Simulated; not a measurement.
# Charge state 0 of V_Br (site 2) in SrBr2 (Pnma)

One charge state (0) of a vacancy in SrBr2 (Pnma), run in a cell of 72 host atoms with 1 Br taken out.

Main program and level: unnamed code; plane-wave PAW DFT, PBEsol; relaxation and single points of a defect supercell.

## (1) Starting point

The cell holds 71 atoms: 24 Sr and 47 Br. Cell: a = 11.228 Å, b = 14.057 Å, c = 15.403 Å, α = 90.0°, β = 90.0°, γ = 90.0°. It derives from SrBr2 (space group Pnma). Nearest the centre at fractional (0.390, 0.583, 0.309): Sr28 at 3.12 Å, Sr50 at 3.12 Å, Sr27 at 3.12 Å, Sr26 at 3.13 Å, Br54 at 3.79 Å, Br30 at 3.79 Å, Br35 at 3.84 Å, Br53 at 3.85 Å.

Coordinates:

```xyz
71
Lattice="11.2284 0.0000 0.0000 0.0000 14.0567 0.0000 0.0000 0.0000 15.4034" Properties=species:S:1:pos:R:3 pbc="T T T"
Sr    9.3400    1.1714    1.0496
Sr    1.8883    3.5142    6.6521
Sr    3.7258    1.1714    2.8012
Sr    7.5025    3.5142    4.9005
Br    4.3842    3.5142    4.7567
Br    6.8442    1.1714    2.9450
Br    1.4026    1.1714    4.7745
Br    1.2300    1.1714    0.9059
Br    7.0168    1.1714    6.7780
Br    9.8258    3.5142    2.9272
Br    9.9984    3.5142    6.7958
Br    4.2116    3.5142    0.9236
Sr    9.3400    1.1714    8.7513
Sr    1.8883    3.5142   14.3538
Sr    3.7258    1.1714   10.5029
Sr    7.5025    3.5142   12.6022
Br    4.3842    3.5142   12.4584
Br    6.8442    1.1714   10.6466
Br    1.4026    1.1714   12.4762
Br    1.2300    1.1714    8.6076
Br    7.0168    1.1714   14.4797
Br    9.8258    3.5142   10.6289
Br    9.9984    3.5142   14.4975
Br    4.2116    3.5142    8.6253
Sr    9.3400    5.8570    1.0496
Sr    1.8883    8.1997    6.6521
Sr    3.7258    5.8570    2.8012
Sr    7.5025    8.1997    4.9005
Br    6.8442    5.8570    2.9450
Br    1.4026    5.8570    4.7745
Br    1.2300    5.8570    0.9059
Br    7.0168    5.8570    6.7780
Br    9.8258    8.1997    2.9272
Br    9.9984    8.1997    6.7958
Br    4.2116    8.1997    0.9236
Sr    9.3400    5.8570    8.7513
Sr    1.8883    8.1997   14.3538
Sr    3.7258    5.8570   10.5029
Sr    7.5025    8.1997   12.6022
Br    4.3842    8.1997   12.4584
Br    6.8442    5.8570   10.6466
Br    1.4026    5.8570   12.4762
Br    1.2300    5.8570    8.6076
Br    7.0168    5.8570   14.4797
Br    9.8258    8.1997   10.6289
Br    9.9984    8.1997   14.4975
Br    4.2116    8.1997    8.6253
Sr    9.3400   10.5425    1.0496
Sr    1.8883   12.8853    6.6521
Sr    3.7258   10.5425    2.8012
Sr    7.5025   12.8853    4.9005
Br    4.3842   12.8853    4.7567
Br    6.8442   10.5425    2.9450
Br    1.4026   10.5425    4.7745
Br    1.2300   10.5425    0.9059
Br    7.0168   10.5425    6.7780
Br    9.8258   12.8853    2.9272
Br    9.9984   12.8853    6.7958
Br    4.2116   12.8853    0.9236
Sr    9.3400   10.5425    8.7513
Sr    1.8883   12.8853   14.3538
Sr    3.7258   10.5425   10.5029
Sr    7.5025   12.8853   12.6022
Br    4.3842   12.8853   12.4584
Br    6.8442   10.5425   10.6466
Br    1.4026   10.5425   12.4762
Br    1.2300   10.5425    8.6076
Br    7.0168   10.5425   14.4797
Br    9.8258   12.8853   10.6289
Br    9.9984   12.8853   14.4975
Br    4.2116   12.8853    8.6253
```

Known beforehand: the electronic dielectric constant, (3.26, 3.26, 3.29), and the static one, (6.43, 6.55, 6.35), from a response run on this crystal (DFPT, PBEsol) at that run's own cell.

The cell's shortest repeat is 11.2 Å.

Spin is on, and the cell's moment is fixed at 1 μB.

## (2) Relaxation, PBEsol

Random displacements of about 0.05 Å break the site symmetry at the start, so that the relaxation can reach a distorted minimum if there is one. Forces are taken at one point at (¼, ¼, ¼). The electron count is odd, so at least one spin is unpaired; this run locks the moment at 1 μB.

Contents of q0_M1.relax/input.yaml:

```yaml
crystal:
  lattice:
    - [11.2283681, 0.0, 0.0]
    - [0.0, 4.68556281, 0.0]
    - [0.0, 0.0, 7.70168959]
  atoms:
    - { symbol: Sr, position: [0.83182333, 0.25, 0.13628497] }
    - { symbol: Sr, position: [0.16817667, 0.75, 0.86371503] }
    - { symbol: Sr, position: [0.33182333, 0.25, 0.36371503] }
    - { symbol: Sr, position: [0.66817667, 0.75, 0.63628497] }
    - { symbol: Br, position: [0.39045606, 0.75, 0.61762279] }
    - { symbol: Br, position: [0.60954394, 0.25, 0.38237721] }
    - { symbol: Br, position: [0.12491414, 0.25, 0.6199282] }
    - { symbol: Br, position: [0.10954394, 0.25, 0.11762279] }
    - { symbol: Br, position: [0.62491414, 0.25, 0.8800718] }
    - { symbol: Br, position: [0.87508586, 0.75, 0.3800718] }
    - { symbol: Br, position: [0.89045606, 0.75, 0.88237721] }
    - { symbol: Br, position: [0.37508586, 0.75, 0.1199282] }
  supercell: [1, 3, 2]
  defects: [{ vacancy: 28 }]
basis:
  ecutwfc: 420
  xc_grid: 2
hamiltonian:
  xc: pbesol
  pseudopotentials: { kind: paw, paw: { folder: soft_1 }, xc_functional: pbe }
kpoints:
  mp_grid: { grid: [1, 1, 1], shift: [0.25, 0.25, 0.25] }
magnetization:
  spin_polarized: true
  initial_magnetization: 1
  spin_locking: { lock_magnetization: hard }
scf:
  occupations: { method: fixed }
  max_iter: 80
output:
  forces: true
  charged_corrections: { epsilon: [3.26, 3.26, 3.29], static_epsilon: [6.43, 6.55, 6.35] }
relax:
  f_tol: 0.02
  max_steps: 80
  random_displacement: { amplitude: 0.05, seed: 1323 }
checkpoint:
  write: "../q0_M1.relax.run"
  compress: false
  write_wavefunctions: true
  write_every: 100000
```

Run with:

```bash
dft run input.yaml --threads 4 --pin off --max-ram 15073MiB --backend cpu --events-out ev --progress --plain --runs-dir out
```

Numbers of over 12 decimals in the logs are rounded to 6 here.

The program printed:

```text
[... repeated set-up lines and file paths are left out, and long positions are rounded to six places ...]
Engine: dft, aarch64-unknown-linux-gnu
Pseudopotentials: kind: paw
Pseudopotential: Sr, paw, valence charge 10, recommended cutoff 420 eV (normal), soft_1/Sr.paw
Pseudopotential: Br, paw, valence charge 7, recommended cutoff 420 eV (normal), soft_1/Br.paw
Functional definition: PBEsol
  exchange = pbesol_x
  correlation = pbesol_c
Crystal: 71 atoms, lattice volume = 2431.172 Å³
Basis set: ecut = 420 eV, 47533 PW (Γ), exchange–correlation on 160×192×216 points (8 copies of the dense FFT grid, shifted against one another)
Bands: 356, of which v1, the nominal top of the filled ones, is band 285 counted from 1 (284 counted from 0)
Symmetry: 1 space group operations
k-points: 1
Non-local potential: Sr, projectors of the file, l = 0: 3, l = 1: 2, l = 2: 2
Non-local potential: Br, projectors of the file, l = 0: 2, l = 1: 2, l = 2: 2
PAW form: soft (Blöchl's): semilocal exchange-correlation on the pseudo side does not see the compensation charge
PAW frozen core: Sr, regenerated for the run's functional, and the local potential with it (the file was generated under x = pbe(κ = 0.804, μ = 0.219515), c = pbe(β = 0.066725))
PAW frozen core: Br, regenerated for the run's functional, and the local potential with it (the file was generated under x = pbe(κ = 0.804, μ = 0.219515), c = pbe(β = 0.066725))
PAW one-centre angular grid: Sr, 110 points (default); XC on 64 Gauss nodes
PAW one-centre angular grid: Br, 110 points (default); XC on 64 Gauss nodes
Initial density: superposition of atomic densities (chi_scale 0.1, normalization cell, long waves kept (reshape's long-wave potential 0.19 eV rms))
Starting moments: Σ|m| = 1 μB on 71 of 71 sites
Initial wavefunctions: pseudopotential atomic-orbital guess
Functional: x = pbesol(κ = 0.804, μ = 0.123457), c = pbesol(β = 0.046)
SCF iter   1: F=—  HF=-212611.221116 eV  |F-HF|=—  |Δ(HF+E_count)|=         —  Δρ=1.89e-2 (↑1.89e-2 ↓1.89e-2)  dr2=9.09e1  dr2_m=2.71e-2  M=1.000 μB ∫|m|=1.024 μB  β_m=0.30  ethr=3.10e-3  ⟨swp⟩=9.0  Hψ=2836  notcnv=0  defer=142
preconditioner: auto → Resta (q_TF=auto, 2.142 Å⁻¹)  ε∞=5.0  [insulator: Δε(μ)=1.080 eV  Ē_g=6.354 eV  n_scr=396 (ndim 8)  ℏωp=12.7 eV  f_vac=0.013  ε∞_Penn≈5.0]
spin=Collinear: Resta preconditioning applied to the charge; magnetization (m = ρ↑ − ρ↓) channel mixes plain (no charge-response kernel on spin).
SCF iter   2: F=—  HF=-212592.999146 eV  |F-HF|=—  |Δ(HF+E_count)|=    1.82e1  Δρ=1.20e-2 (↑1.20e-2 ↓1.20e-2)  dr2=3.92e1  dr2_m=1.52e-2  M=1.000 μB ∫|m|=1.035 μB  β_m=0.56  ethr=3.10e-3  ⟨swp⟩=4.5  Hψ=1083  notcnv=0  defer=138
SCF iter   3: F=—  HF=-212578.530420 eV  |F-HF|=—  |Δ(HF+E_count)|=    1.45e1  Δρ=3.03e-3 (↑3.03e-3 ↓3.03e-3)  dr2=2.22e0  dr2_m=5.70e-4  M=1.000 μB ∫|m|=1.022 μB  β_m=0.78  ethr=3.10e-3  ⟨swp⟩=8.0  Hψ=1997  notcnv=0  defer=133
SCF iter   4: F=—  HF=-212578.361468 eV  |F-HF|=—  |Δ(HF+E_count)|=   1.69e-1  Δρ=1.34e-3 (↑1.31e-3 ↓1.34e-3)  dr2=3.11e-1  dr2_m=7.63e-5  M=1.000 μB ∫|m|=1.022 μB  β_m=0.84  ethr=3.90e-4  ⟨swp⟩=6.0  Hψ=2320  notcnv=0  defer=138
SCF iter   5: F=—  HF=-212578.360589 eV  |F-HF|=—  |Δ(HF+E_count)|=   8.79e-4  Δρ=3.50e-4 (↑3.50e-4 ↓3.49e-4)  dr2=2.40e-2  dr2_m=1.19e-5  M=1.000 μB ∫|m|=1.028 μB  β_m=0.92  ethr=5.46e-5  ⟨swp⟩=6.0  Hψ=1311  notcnv=0  defer=139
SCF iter   6: F=—  HF=-212578.390053 eV  |F-HF|=—  |Δ(HF+E_count)|=   2.95e-2  Δρ=7.30e-5 (↑7.30e-5 ↓7.12e-5)  dr2=1.03e-3  dr2_m=3.45e-6  M=1.000 μB ∫|m|=1.021 μB  β_m=0.96  ethr=4.21e-6  ⟨swp⟩=6.5  Hψ=997  notcnv=0  defer=139
SCF iter   7: F=—  HF=-212578.393221 eV  |F-HF|=—  |Δ(HF+E_count)|=   3.17e-3  Δρ=3.14e-5 (↑3.00e-5 ↓3.14e-5)  dr2=1.89e-4  dr2_m=2.23e-7  M=1.000 μB ∫|m|=1.019 μB  β_m=0.98  ethr=1.82e-7  ⟨swp⟩=5.5  Hψ=1684  notcnv=0  defer=139
SCF iter   8: F=—  HF=-212578.393465 eV  |F-HF|=—  |Δ(HF+E_count)|=   2.43e-4  Δρ=8.59e-6 (↑8.59e-6 ↓7.81e-6)  dr2=1.50e-5  dr2_m=1.43e-8  M=1.000 μB ∫|m|=1.019 μB  β_m=0.99  ethr=3.33e-8  ⟨swp⟩=2.0  Hψ=917  notcnv=0  defer=139
SCF iter   9: F=-212578.393484 eV  HF=-212578.393484 eV  |F-HF|=2.67e-7  |Δ(HF+E_count)|=   1.92e-5  Δρ=2.63e-6 (↑2.63e-6 ↓2.51e-6)  dr2=9.06e-7  dr2_m=1.54e-9  M=1.000 μB ∫|m|=1.019 μB  ethr=1.76e-9  ⟨swp⟩=5.0  Hψ=2133  notcnv=0
SCF 1 converged in 9 iterations: F = -212578.393484 eV  dr2 = 9.06e-7
  greatest PAW one-centre occupation: 0.986 electrons in one spin orbital (limit 2), on the Sr atom at site 49 (counted from 0), in its partial waves of l = 0
relax step   1: F+E_penalty+E_count = -212578.39348413 eV  Δ(F+E_penalty+E_count) = +0.000e0 eV  max|allowed force component| = 3.345e-1 eV/Å  Δτ_max = 0.0000 Å  (9 SCF iters, dr2 threshold 1.00e-5 eV, accepted)
[... the SCF cycles and remarks between the steps are left out from here to the last step ...]
relax step   2: F+E_penalty+E_count = -212578.67709973 eV  Δ(F+E_penalty+E_count) = -2.836e-1 eV  max|allowed force component| = 8.923e-2 eV/Å  Δτ_max = 0.1061 Å  (6 SCF iters, dr2 threshold 6.99e-6 eV, accepted)
relax step   3: F+E_penalty+E_count = -212578.70367094 eV  Δ(F+E_penalty+E_count) = -2.657e-2 eV  max|allowed force component| = 9.280e-3 eV/Å  Δτ_max = 0.0343 Å  (6 SCF iters, dr2 threshold 4.98e-7 eV, accepted)
iter 1 solved again at ethr=6.42e-11 eV; its pass at ethr=3.10e-3 eV (dr2=3.65e-7 eV) is discarded
SCF iter   1: F=—  HF=-212578.703671 eV  |F-HF|=—  |Δ(HF+E_count)|=         —  Δρ=1.52e-6 (↑1.46e-6 ↓1.52e-6)  dr2=3.65e-7  dr2_m=2.06e-10  M=1.000 μB ∫|m|=1.019 μB  β_m=0.30  ethr=6.42e-11  ⟨swp⟩=1.0  Hψ=1736  notcnv=0  defer=139
SCF iter   2: F=—  HF=-212578.703671 eV  |F-HF|=—  |Δ(HF+E_count)|=   8.99e-8  Δρ=1.11e-6 (↑1.07e-6 ↓1.11e-6)  dr2=2.20e-7  dr2_m=1.10e-10  M=1.000 μB ∫|m|=1.019 μB  β_m=0.65  ethr=6.42e-11  ⟨swp⟩=1.0  Hψ=583  notcnv=0  defer=139
SCF iter   3: F=-212578.703671 eV  HF=-212578.703671 eV  |F-HF|=2.70e-8  |Δ(HF+E_count)|=   2.63e-7  Δρ=3.33e-7 (↑3.33e-7 ↓3.30e-7)  dr2=2.17e-8  dr2_m=6.73e-12  M=1.000 μB ∫|m|=1.019 μB  ethr=1.76e-11  ⟨swp⟩=2.5  Hψ=2346  notcnv=0
SCF 4 converged in 3 iterations: F = -212578.703671 eV  dr2 = 2.17e-8
relax step   4: F+E_penalty+E_count = -212578.70367108 eV  Δ(F+E_penalty+E_count) = -1.360e-7 eV  max|allowed force component| = 9.270e-3 eV/Å  Δτ_max = 0.0000 Å  (3 SCF iters, accepted)
NSCF: frozen V_eff on 1 k-points
the band table was solved once a step of the walk had ended and its energy, with any forces and stress, was formed, with the checks that follow a solve (3826 applications of the Hamiltonian). They found nothing against the state; [...]
SCF converged after 3 iterations
Magnetization: 1.0000 μB (285.0000 up, 284.0000 down)
Absolute magnetization: 1.0179 μB (∫|ρ↑−ρ↓|, with the PAW one-centre terms)
Spin contamination: 0.0010 ħ² per cell (⟨S²⟩ above its minimum at these occupations)
Per-site moments (μB) at R_I (Å): [(8.761793993493621e-5, 1.255775), (0.000549777, 1.254272), (0.00027574, 1.255694), [... 68 left out ...]
Free energy (F): -212578.703671 eV
Harris-Foulkes:  -212578.703671 eV  (|F-HF|=2.70e-8)
Internal energy: -212578.703671 eV  (E = F + TS)
E sigma→0 (E₀):  -212578.703671 eV
Fermi energy:    6.192444 (↑ 6.192444, ↓ 2.633664) eV
--- Per-component energies (eV) ---
  E_band       = -3771.993982
  E_kinetic    = 11802.700441
  E_local      = -28826.032917  (includes V_loc(G=0)·N_el)
  E_nonlocal   = 8062.439951
  E_hartree    = 7683.423122
  E_xc         = -13358.032986
  E_vxc        = -8888.051838  (∫ρ·V_xc dr)
  E_paw        = -170003.254244  (= ΣΔE_a)
  E_vpaw       = -1289.895071  (= ΣTr[D̂ρ^β])
  E_aug_tail   = -0.000397  (compensation charges beyond the density's cutoff)
  E_ewald      = -27947.507724
  E_core_change = 7.561083  (= ΣΔE_core)
  E_smearing   = -0.000000  (= −TS)
  E_closure    = 0.000000  (closes the sum)
  Σ components = -212578.703671   (vs F -212578.703671, Δ=0.00e0)
--- Forces (eV/Å), atoms counted from 1 ---
  atom   1  Sr    -0.00313609    -0.00216471     0.00326473
  atom   2  Sr     0.00029280     0.00285516    -0.00076940
  [... 23 atoms left out ...]
  atom  26  Sr     0.00433864     0.00266482    -0.00255145
  atom  27  Sr     0.00061379     0.00859669     0.00822131
  atom  28  Sr    -0.00747940     0.00325042    -0.00132925
  atom  29  Br     0.00599863    -0.00798549    -0.00555298
  atom  30  Br    -0.00620328    -0.00376905     0.00217028
  [... 4 atoms left out ...]
  atom  35  Br     0.00345770    -0.00193628    -0.00664255
  [... 11 atoms left out ...]
  atom  47  Br    -0.00158854    -0.00206635     0.00386377
  [... 2 atoms left out ...]
  atom  50  Sr     0.00255948    -0.00839222     0.00311977
  [... 2 atoms left out ...]
  atom  53  Br     0.00276033     0.00629559    -0.00650707
  atom  54  Br    -0.00607720    -0.00012045     0.00459353
  [... 17 atoms left out ...]
  max |Σ_I F_I| component: 1.77e-4 eV/Å
--- Band table (eV) ---
  k-point 0 ↑: bands = ["-30.4652", "-30.4468", "-30.4394", "-30.4364", [... 348 left out ...] "9.3864", "9.3916", "9.4090", "9.4210"]
  k-point 0 ↓: bands = ["-30.4474", "-30.4391", "-30.4361", "-30.4358", [... 348 left out ...] "9.3954", "9.4023", "9.4166", "9.4311"]
--- Relaxed structure (4 steps of the walk, 4 accepted, 0 SCFs on fresh bases) ---
  F+E_penalty+E_count = -212578.70367108 eV   max|allowed force component| = 9.270e-3 eV/Å
  atoms:
    - { symbol: Sr, position: [0.832568, 0.083205, 0.068584] }
    - { symbol: Sr, position: [0.168664, 0.249801, 0.432088] }
    [... 23 atoms left out ...]
    - { symbol: Sr, position: [0.169454, 0.583155, 0.431869] }
    - { symbol: Sr, position: [0.333063, 0.418667, 0.182926] }
    - { symbol: Sr, position: [0.662325, 0.583094, 0.318774] }
    - { symbol: Br, position: [0.608238, 0.417374, 0.192321] }
    - { symbol: Br, position: [0.129019, 0.418348, 0.310646] }
    [... 4 atoms left out ...]
    - { symbol: Br, position: [0.377000, 0.583448, 0.060401] }
    [... 11 atoms left out ...]
    - { symbol: Br, position: [0.377367, 0.583118, 0.557301] }
    [... 2 atoms left out ...]
    - { symbol: Sr, position: [0.332976, 0.747998, 0.183105] }
    [... 2 atoms left out ...]
    - { symbol: Br, position: [0.608242, 0.748976, 0.192311] }
    - { symbol: Br, position: [0.128936, 0.748153, 0.310648] }
    [... 17 atoms left out ...]
```

The job ended after 5.2 min (4 threads of Arm Neoverse V2, shared host; peak memory 7.9 GiB; 21 min of CPU time).

Step by step:

| step | energy less that of the first step (eV) | largest force component (eV/Å) |
| --- | --- | --- |
| 1 | 0.0000 | 0.3345 |
| 2 | -0.2836 | 0.0892 |
| 3 | -0.3102 | 0.0093 |
| 4 | -0.3102 | 0.0093 |

The atoms that moved most (Å, from the sites as typed, ahead of the random displacement, the mean shift of all atoms taken out):

| atom | dx | dy | dz | length |
| --- | --- | --- | --- | --- |
| Sr28 | -0.068 | -0.002 | 0.005 | 0.068 |
| Br47 | 0.024 | -0.001 | -0.046 | 0.052 |
| Br30 | 0.044 | 0.025 | 0.005 | 0.051 |
| Br54 | 0.043 | -0.024 | 0.005 | 0.050 |
| Br33 | -0.037 | 0.001 | 0.018 | 0.041 |
| Sr27 | 0.012 | 0.030 | 0.011 | 0.034 |
| Sr50 | 0.011 | -0.026 | 0.014 | 0.032 |
| Br56 | -0.027 | -0.004 | 0.005 | 0.028 |

The largest force component ends at 0.0093 eV/Å, within the tolerance of 0.02 eV/Å. The energy fell by 0.31 eV, counted from the randomly displaced start.

Neighbours of the ideal centre at the end:

| atom | distance (Å) |
| --- | --- |
| Sr28 | 3.056 |
| Sr50 | 3.086 |
| Sr27 | 3.088 |
| Sr26 | 3.123 |
| Br54 | 3.740 |
| Br30 | 3.741 |
| Br53 | 3.824 |
| Br29 | 3.826 |
| Br35 | 3.829 |
| Br47 | 3.830 |

[end of part 1 of 2]

[Logs are printed without paths, hosts, clocks, repeated set-up lines and the standing remarks that a program may print on its own settings, such as how far it seeks lower states.]

[Hosts, paths, dates, database ids (printed as entryN), source tags and the programs' standing remarks are cut or masked in the printed files.]

[A defect's name tells the site on which it was built; relaxed atoms can leave that site.]

[For some hosts the program warned that the k-mesh of the response run may be too coarse for force constants and the static dielectric constant; such warnings are not shown here.]
